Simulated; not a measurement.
# One crystal, many levels of theory: HgS (P3_221), part 2 of 2

Wanted: a ladder of band gaps for HgS (P3_221), from density functionals to G0W0.

Density functionals, hybrids and G0W0, plane waves, PAW. Known limits of the many-body steps: finite bands, screening cutoff and k mesh; no spin-orbit coupling in G0W0; d shells not analysed.

So far. Step 6 (HSE06 on the 6×6×2 mesh): Over mesh and listed points the gap is 2.606 eV, from k = (0.000, 0.000, 0.300) to k = Γ. The least direct gap found is 2.631 eV, at k = Γ. On the 6×6×2 mesh alone the same run gives 2.626 eV, so that mesh misses an edge of HSE06: 2.626 − 2.606 = +0.020 eV. HSE06 against PBE: 2.606 − 1.681 = +0.925 eV, with the same mesh, files and cutoff, and both edges at the same k points.

In doubt: masses and optical values from hybrid runs of this build are listed as unsure (step 10), which bears on the screening that GW takes from such a start.

## (8) DDH-PBE0 on the 6×6×2 mesh

The input asks for a share of exact exchange of one over the crystal's ε∞, which the program works out first.

This step: DFT, dielectric-dependent PBE0 (fraction 1/eps_inf of PBE), plane waves, PAW.

File input.yaml:

```yaml
crystal:
  lattice:
    - [4.4307081365, 0.0, 0.0]
    - [-2.2153540683, 3.837105803, 0.0]
    - [0.0, 0.0, 9.745591]
  atoms:
    - { symbol: Hg, position: [0.24155, 0.0, 0.66666667] }
    - { symbol: Hg, position: [0.75845, 0.75845, 0.0] }
    - { symbol: Hg, position: [0.0, 0.24155, 0.33333333] }
    - { symbol: S, position: [0.543488, 0.0, 0.16666667] }
    - { symbol: S, position: [0.456512, 0.456512, 0.5] }
    - { symbol: S, position: [0.0, 0.543488, 0.83333333] }
  host: atoms
kpoints:
  mp_grid: { grid: [6, 6, 2] }
  band_path:
    path:
      - [0.0, 0.0, 0.0]
      - [0.5, 0.0, 0.0]
      - [0.33333333, 0.33333333, 0.0]
      - [0.0, 0.0, 0.5]
      - [0.5, 0.0, 0.5]
      - [0.33333333, 0.33333333, 0.5]
      - [0.0, 0.0, 0.3]
    npoints: 1
hamiltonian:
  xc:
    exchange: pbe
    correlation: pbe
    exx: { coeff: inverse_dielectric }
scf:
  occupations: { method: fixed }
  n_extra_bands: 6
output:
  eigenvalues: true
```

Started as:

```sh
$ dft run input.yaml --threads 3 --pin off --max-ram 64512MiB --backend cuda --events-out ev --progress --plain --runs-dir out --devices 1 --max-vram 24GiB  # rebuilt from the run's record
```

Numbers of over 12 decimals in the logs are rounded to 6 here.

Output:

```text
[...]
the fraction of exact exchange is that of a crystal of Hg3S3
GPUs: using 1 of 1 available (devices: 1).
[...]
a weight of exact exchange comes from the crystal, and the text's number only plans the run
Solving k-mesh 6×6×4 for the fraction of exact exchange
[...]
Fermi energy:    5.848136 eV
[...]
--- Band table (eV; the first three rows and the last of 14) ---
  k-point 0: bands = [... 35 lower, 4.6762, 5.7248, 5.8391, 5.8391, 8.4963, 10.3531, 10.3531, 11.7152, ... 2 higher]
  k-point 1: bands = [... 35 lower, 4.7591, 5.7837, 5.8481, 5.8481, 9.3688, 9.3688, 10.0588, 11.6520, ... 2 higher]
  k-point 2: bands = [... 35 lower, 4.8454, 5.3387, 5.5693, 5.7841, 8.9161, 10.5634, 10.7824, 11.2335, ... 2 higher]
  k-point 13: bands = [... 35 lower, 4.1310, 4.4937, 4.4937, 5.3564, 10.0197, 10.4394, 10.4394, 11.8198, ... 2 higher]
[key lines of the parts left out:]
Free energy (F): -44149.448222 eV
```

The job ended after 43 s (1 × NVIDIA H100 80GB HBM3 (shared by 3 runs) with 3 threads of AMD EPYC 7R13 (Zen 3), shared host; peak memory 3 GiB).

Numbers from this step:

- gap: 2.630 eV
- valence top at: k = (0.000, 0.000, 0.300)
- conduction bottom at: Γ
- least direct gap: 2.657 eV
- exact-exchange fraction: 0.1508

Over mesh and listed points the gap is 2.630 eV, from k = (0.000, 0.000, 0.300) to k = Γ. The least direct gap found is 2.657 eV, at k = Γ. On the 6×6×2 mesh alone the same run gives 2.648 eV, so that mesh misses an edge of DDH-PBE0: 2.648 − 2.630 = +0.018 eV. DDH-PBE0 against PBE0: 2.630 − 3.284 = −0.654 eV, with the same mesh, files and cutoff, and both edges at the same k points.

## (9) G0W0@PBE, 6×6×2 mesh, 985 empty bands, screening to 190 eV

G0W0 replaces the xc potential by a self-energy built once from the orbitals of the start. Levels are corrected in the window of bands that the input names, at points of the mesh.

This step: G0W0 on PBE, plane waves, PAW.

File input.yaml:

```yaml
crystal:
  lattice:
    - [4.4307081365, 0.0, 0.0]
    - [-2.2153540683, 3.837105803, 0.0]
    - [0.0, 0.0, 9.745591]
  atoms:
    - { symbol: Hg, position: [0.24155, 0.0, 0.66666667] }
    - { symbol: Hg, position: [0.75845, 0.75845, 0.0] }
    - { symbol: Hg, position: [0.0, 0.24155, 0.33333333] }
    - { symbol: S, position: [0.543488, 0.0, 0.16666667] }
    - { symbol: S, position: [0.456512, 0.456512, 0.5] }
    - { symbol: S, position: [0.0, 0.543488, 0.83333333] }
kpoints:
  mp_grid: { grid: [6, 6, 2] }
hamiltonian:
  xc: pbe
scf:
  occupations: { method: fixed }
gw:
  n_empty_bands: 985
  ecut_chi: 190.0
  qp_bands: [v2, c2]
  qp_kpoints: band_edges
  screening: { model: contour_deformation }
```

Output:

```text
GPUs: using 1 of 1 available (devices: 1).
[...]
GPU FFT provider: cuFFT
GPU libraries: cuBLAS 13.8.2, cuFFT 12.4.0, cuSOLVER 12.3.4
Crystal: 6 atoms, lattice volume = 165.686 Å³
Basis set: ecut = 420 eV, 3267 PW (Γ)
Bands: 47, of which v1, the nominal top of the filled ones, is band 39 counted from 1 (38 counted from 0)
Symmetry: 6 space group operations
[...]
k-points: 14 of 72 (time reversal used)
[...]
1    41      8.9604   -13.1450    -3.5189   -16.9192  0.7650     9.2166     9.2157  root
[...]
13    38      5.1984   -18.0885     2.7049   -14.5832  0.7097     4.3716     4.3980  root
    13    39      5.9864   -18.9958     2.2252   -15.9498  0.7335     5.1487     5.1657  root
    13    40      9.5588   -10.7720    -3.8442   -14.9242  0.7647     9.8683     9.8668  root
    13    41      9.9224   -11.8559    -4.1165   -16.3139  0.7532    10.2663    10.2639  root
[key lines of the parts left out:]
SCF converged after 6 iterations
Free energy (F): -44147.461770 eV
Fermi energy:    6.485242 eV
```

Wall time 2.2 min (1 × NVIDIA H100 80GB HBM3 (shared by 3 runs) with 3 threads); peak memory 4 GiB; 4.1 min of CPU time.

This step gave:

| Quantity | Value |
| --- | --- |
| bands summed | 1024 |
| RPA ε∞ on this mesh (eigenvalues) | 5.532, 5.532, 7.712 |
| plane waves in the screening matrix | 969 |
| G0W0 gap over the corrected points | 2.667 eV |
| k of the valence top | 0, 0, -0.5 |
| k of the conduction bottom | 0, 0, 0 |
| starting gap on the mesh | 1.697 eV |
| Z at the valence top | 0.7301 |
| Z at the conduction bottom | 0.7697 |
| least direct G0W0 gap over the corrected points | 2.672 eV |

Over all 14 irreducible mesh points the G0W0 gap is 2.667 eV, from k = (0.000, 0.000, -0.500) to k = Γ. The PBE gap of this run on the mesh is 1.697 eV. The two states that bound the G0W0 gap lie that far apart at the start, so the correction of the gap is 2.667 − 1.697 = +0.970 eV.

## (10) G0W0@HSE06, 6×6×2 mesh, 457 empty bands, screening to 114 eV

This step: G0W0 on HSE06, plane waves, PAW.

Edit input.yaml of step 9 so:

```diff
@@ -15,3 +15,3 @@
 hamiltonian:
-  xc: pbe
+  xc: hse06
 scf:
@@ -19,4 +19,4 @@
 gw:
-  n_empty_bands: 985
-  ecut_chi: 190.0
+  n_empty_bands: 457
+  ecut_chi: 114
   qp_bands: [v2, c2]
```

Output:

```text
GPUs: using 1 of 1 available (devices: 1).
[...]
GPU FFT provider: cuFFT
GPU libraries: cuBLAS 13.8.2, cuFFT 12.4.0, cuSOLVER 12.3.4
Crystal: 6 atoms, lattice volume = 165.686 Å³
Basis set: ecut = 420 eV, 3267 PW (Γ)
Bands: 47, of which v1, the nominal top of the filled ones, is band 39 counted from 1 (38 counted from 0)
Symmetry: 6 space group operations
[...]
k-points: 14 of 72 (time reversal used)
[...]
1    40      9.3149   -12.4417    -3.3108   -16.0695  0.8001     9.6330     9.6320  root
     1    41      9.3149   -12.4417    -3.3108   -16.0695  0.8001     9.6330     9.6320  root
[...]
13    38      4.4249   -18.1054     2.5073   -15.3443  0.7528     4.1699     4.1712  root
    13    39      5.3130   -19.1078     2.1171   -16.7251  0.7711     5.0463     5.0474  root
    13    40      9.9793   -10.0605    -3.5685   -13.9328  0.8005    10.2841    10.2831  root
    13    41     10.4250   -11.2779    -3.8125   -15.4342  0.7914    10.7704    10.7689  root
[key lines of the parts left out:]
Free energy (F): -44159.024342 eV
Fermi energy:    5.790851 eV
```

Elapsed: 1.8 min, on 1 × NVIDIA H100 80GB HBM3 (shared by 3 runs) with 3 threads; peak memory 2.5 GiB.

This step gave:

```
bands summed                                    : 496
RPA ε∞ on this mesh (eigenvalues)               : 4.423, 4.423, 5.776
plane waves in the screening matrix             : 461
G0W0 gap over the corrected points              : 3.156 eV
k of the valence top                            : 0, 0, -0.5
k of the conduction bottom                      : 0, 0, 0
starting gap on the mesh                        : 2.626 eV
Z at the valence top                            : 0.7681
Z at the conduction bottom                      : 0.8051
least direct G0W0 gap over the corrected points : 3.161 eV
```

Over all 14 irreducible mesh points the G0W0 gap is 3.156 eV, from k = (0.000, 0.000, -0.500) to k = Γ. The HSE06 gap of this run on the mesh is 2.626 eV. The two states that bound the G0W0 gap lie that far apart at the start, so the correction of the gap is 3.156 − 2.626 = +0.530 eV. G0W0@HSE06 against G0W0@PBE with 496 bands (a further run, in the table below): 3.156 − 2.657 = +0.499 eV, with the same mesh, files and cutoffs, and both edges at the same k points.

## (11) G0W0@LDA, 6×6×2 mesh, 457 empty bands, screening to 114 eV

This step: G0W0 on LDA, plane waves, PAW.

Edit input.yaml of step 10 so:

```diff
@@ -15,3 +15,3 @@
 hamiltonian:
-  xc: hse06
+  xc: lda
 scf:
```

Output:

```text
GPUs: using 1 of 1 available (devices: 1).
[...]
GPU FFT provider: cuFFT
GPU libraries: cuBLAS 13.8.2, cuFFT 12.4.0, cuSOLVER 12.3.4
Crystal: 6 atoms, lattice volume = 165.686 Å³
Basis set: ecut = 420 eV, 3267 PW (Γ)
Bands: 47, of which v1, the nominal top of the filled ones, is band 39 counted from 1 (38 counted from 0)
Symmetry: 6 space group operations
[...]
k-points: 14 of 72 (time reversal used)
[...]
1    41      8.5291   -13.2905    -3.4059   -17.3136  0.7618     9.1524     9.1463  root
[...]
12    38      5.6112   -19.2084     2.3327   -16.4133  0.7277     5.1436     5.1488  root
    12    39      5.6112   -19.2084     2.3327   -16.4133  0.7277     5.1436     5.1488  root
    12    40      8.8684   -10.1415    -3.8506   -14.6508  0.7758     9.5347     9.5271  root
    12    41      9.0275   -10.2651    -3.8803   -14.8143  0.7676     9.7046     9.6963  root
[key lines of the parts left out:]
SCF converged after 7 iterations
Free energy (F): -43176.368389 eV
Fermi energy:    6.203872 eV
```

It took 24 s on 1 × NVIDIA H100 80GB HBM3 (shared by 3 runs) with 3 threads; peak memory 2.1 GiB.

This step gave:

```yaml
bands_summed: 496
rpa_eps_infinity_on_this_mesh_eigenvalues: 5.979, 5.979, 8.383
plane_waves_in_the_screening_matrix: 461
g0w0_gap_over_the_corrected_points: 2.563 eV
k_of_the_valence_top: 0, 0, -0.5
k_of_the_conduction_bottom: 0, 0, 0
starting_gap_on_the_mesh: 1.554 eV
z_at_the_valence_top: 0.7274
z_at_the_conduction_bottom: 0.7663
least_direct_g0w0_gap_over_the_corrected_points: 2.567 eV
```

Over 13 of 14 irreducible mesh points the G0W0 gap is 2.563 eV, from k = (0.000, 0.000, -0.500) to k = Γ. The LDA gap of this run on the mesh is 1.554 eV. The two states that bound the G0W0 gap lie that far apart at the start, so the correction of the gap is 2.563 − 1.554 = +1.009 eV. G0W0@LDA against G0W0@HSE06 with 496 bands: 2.563 − 3.156 = −0.593 eV, with the same mesh, files and cutoffs, and both edges at the same k points.

## (12) Gap and time by level

Each gap is the least one over the points named; times are wall times on shared hosts, not benchmarks. A G0W0 time includes the run's own self-consistent start. Runs with listed points see these and the mesh alone, so an edge that moves elsewhere is missed. Rows marked * are further runs, not shown as steps, whose inputs differ from the G0W0 step on the same start in the columns given; solver thresholds can differ too.

| level | mesh | files, cutoff | bands summed, screening | points | gap (eV) | valence top | conduction bottom | least direct gap (eV) | time |
| --- | --- | --- | --- | --- | --- | --- | --- | --- | --- |
| LDA | 6×6×2 | soft_2 PAW, 420 eV | - | mesh and listed points | 1.539 | (0.000, 0.000, 0.300) | Γ | 1.566 | 1.8 s |
| PBEsol | 6×6×2 | soft_2 PAW, 420 eV | - | mesh and listed points | 1.614 | (0.000, 0.000, 0.300) | Γ | 1.641 | 2.5 s |
| PBE | 6×6×2 | soft_2 PAW, 420 eV | - | mesh and path | 1.681 | (0.000, 0.000, 0.300) | Γ | 1.709 | 3.5 s |
| PBE+SOC | 6×6×2 | soft_2 PAW, 420 eV | - | mesh and listed points | 1.686 | (0.000, 0.000, 0.300) | Γ | 1.715 | 4.1 s |
| HSE06 | 6×6×2 | soft_2 PAW, 420 eV | - | mesh and listed points | 2.606 | (0.000, 0.000, 0.300) | Γ | 2.631 | 29 s |
| PBE0 | 6×6×2 | soft_2 PAW, 420 eV | - | mesh and listed points | 3.284 | (0.000, 0.000, 0.300) | Γ | 3.311 | 16 s |
| DDH-PBE0 | 6×6×2 | soft_2 PAW, 420 eV | - | mesh and listed points | 2.630 | (0.000, 0.000, 0.300) | Γ | 2.657 | 43 s |
| G0W0@PBE* | 6×6×2 | soft_2 PAW, 420 eV | 200, 57 eV | all 14 irreducible mesh points | 2.625 | (0.000, 0.000, -0.500) | Γ | 2.630 | 12 s |
| G0W0@PBE* | 6×6×2 | soft_2 PAW, 420 eV | 496, 114 eV | all 14 irreducible mesh points | 2.657 | (0.000, 0.000, -0.500) | Γ | 2.661 | 36 s |
| G0W0@PBE | 6×6×2 | soft_2 PAW, 420 eV | 1024, 190 eV | all 14 irreducible mesh points | 2.667 | (0.000, 0.000, -0.500) | Γ | 2.672 | 2.2 min |
| G0W0@HSE06 | 6×6×2 | soft_2 PAW, 420 eV | 496, 114 eV | all 14 irreducible mesh points | 3.156 | (0.000, 0.000, -0.500) | Γ | 3.161 | 1.8 min |
| G0W0@LDA | 6×6×2 | soft_2 PAW, 420 eV | 496, 114 eV | 13 of 14 irreducible mesh points | 2.563 | (0.000, 0.000, -0.500) | Γ | 2.567 | 24 s |

## (13) Summary of results

```
LDA, over mesh and listed points                                  : 1.539 eV
PBEsol, over mesh and listed points                               : 1.614 eV
PBE, over mesh and path                                           : 1.681 eV
PBE+SOC, over mesh and listed points                              : 1.686 eV
HSE06, over mesh and listed points                                : 2.606 eV
PBE0, over mesh and listed points                                 : 3.284 eV
DDH-PBE0, over mesh and listed points                             : 2.630 eV
G0W0@PBE (1024 bands, 6×6×2), over all 14 irreducible mesh points : 2.667 eV
G0W0@HSE06, over all 14 irreducible mesh points                   : 3.156 eV
G0W0@LDA, over 13 of 14 irreducible mesh points                   : 2.563 eV
known limits                                                      : finite bands, screening cutoff and k mesh; no spin-orbit coupling in G0W0; d shells not analysed
```

In words: The rows run from 1.539 eV (LDA) to 3.284 eV (PBE0). They differ in bands and screening cutoff of G0W0 and the points over which the gap was sought as well as in level, so only pairs that share these are like for like. PBEsol against LDA: 1.614 − 1.539 = +0.075 eV, with the same mesh, files and cutoff, and both edges at the same k points. PBE against PBEsol: 1.681 − 1.614 = +0.067 eV, with the same mesh, files and cutoff, and both edges at the same k points. PBE+SOC against PBE: 1.686 − 1.681 = +0.005 eV, with the same mesh, set of files (read in its fully relativistic form for the spin-orbit run) and cutoff, and both edges at the same k points. The spin-orbit run sees mesh and listed points alone, so its gap is an upper bound: the coupling can move an edge off these points, the more so as this crystal has no centre of inversion, and the change over the zone, its sign included where it is small, is not known. HSE06 against PBE: 2.606 − 1.681 = +0.925 eV, with the same mesh, files and cutoff, and both edges at the same k points. PBE0 against HSE06: 3.284 − 2.606 = +0.678 eV, with the same mesh, files and cutoff, and both edges at the same k points. DDH-PBE0 against PBE0: 2.630 − 3.284 = −0.654 eV, with the same mesh, files and cutoff, and both edges at the same k points. G0W0@HSE06 against G0W0@PBE with 496 bands: 3.156 − 2.657 = +0.499 eV, with the same mesh, files and cutoffs, and both edges at the same k points. G0W0@LDA against G0W0@HSE06 with 496 bands: 2.563 − 3.156 = −0.593 eV, with the same mesh, files and cutoffs, and both edges at the same k points. The dielectric-dependent hybrid took 0.151 of exact exchange, against 0.25 in PBE0. G0W0@PBE (1024 bands, 6×6×2) moves the gap of its own start on the mesh by 2.667 − 1.697 = +0.970 eV, between the same two levels. Over mesh and path, PBE puts the valence top at k = (0.000, 0.000, 0.300), where no G0W0 correction was computed. The G0W0 gap over the whole zone is therefore not known from this run; at its settings it can only be equal to or under the 2.667 eV found, and no correction is carried over from another point. For the start itself the gap is 1.681 eV over mesh and path and 1.697 eV on the mesh of the G0W0 run. G0W0@HSE06 moves the gap of its own start on the mesh by 3.156 − 2.626 = +0.530 eV, between the same two levels. Over mesh and listed points, HSE06 puts the valence top at k = (0.000, 0.000, 0.300), where no G0W0 correction was computed. The G0W0 gap over the whole zone is therefore not known from this run; at its settings it can only be equal to or under the 3.156 eV found, and no correction is carried over from another point. For the start itself the gap is 2.606 eV over mesh and listed points and 2.626 eV on the mesh of the G0W0 run. G0W0@LDA moves the gap of its own start on the mesh by 2.563 − 1.554 = +1.009 eV, between the same two levels. Over mesh and listed points, LDA puts the valence top at k = (0.000, 0.000, 0.300), where no G0W0 correction was computed. The G0W0 gap over the whole zone is therefore not known from this run; at its settings it can only be equal to or under the 2.563 eV found, and no correction is carried over from another point. For the start itself the gap is 1.539 eV over mesh and listed points and 1.554 eV on the mesh of the G0W0 run. What spin-orbit coupling does to the G0W0 levels was not computed, so no sum with the G0W0 gap is formed. For G0W0@PBE: from 200 bands and 57 eV to 1024 bands and 190 eV the gap moves by 2.667 − 2.625 = +0.042 eV (rung by rung 2.625, 2.657, 2.667 eV); bands and screening cutoff rise together, so their parts are not told apart. A line in one over the bands through the two highest rungs gives 2.667 + (2.667 − 2.657) × 496 / (1024 − 496) = 2.676 eV, and through the pair below 2.657 + (2.657 − 2.625) × 200 / (496 − 200) = 2.679 eV. The two agree within 0.03 eV and the same two states bound the gap in each rung, so 2.676 eV is taken as an estimate of the limit on this mesh. The other G0W0 rows are shown at one basis each (496 bands), so their distance from the limit is not known here. The G0W0 runs are scalar-relativistic. One-shot GW is known to converge slowly in bands for compounds with shallow d shells. The cell holds Hg; the filling of the d shell and its place against the gap were not analysed here. No pair of G0W0 runs that differ in the mesh alone is shown (6×6×2 is a supercell whose nearest images lie 19 Å apart), so the error from the mesh is not known here. G0W0@PBE runs of this series with other atomic data on the same mesh, not shown as steps, give 2.650 eV (hard PAW, 690 eV, 496 bands, screening to 114 eV; the table's row with the same empty bands and screening cutoff has 2.657 eV); where bands and cutoffs differ too, the part of the files is not isolated.

[Paths, hosts, dates, memory and timing lines, banners, echoed tables and standing remarks are left out of the program output.]

[Logs are printed without paths, hosts, clocks, repeated set-up lines and the standing remarks that a program may print on its own settings, such as how far it seeks lower states.]

[Runs of the session that timed out or met a known fault of the program may be left out.]

[Cells called generated may have been cut or substituted from an entry of the Crystallography Open Database or the Materials Project.]

[Hosts, paths, dates, database ids (printed as entryN), source tags and the programs' standing remarks are cut or masked in the printed files.]

[Where an RPA ε∞ is given, it is that of the G0W0 mesh and is not shown converged in it. Names of k-points follow the symmetry that the program found, which can be lower than the space group named. Band edges on a path are those of the sampled points; other points can move an edge, and change direct to indirect where valleys lie close.]

[Hybrid gaps are those of their k-mesh and are not shown converged in it.]
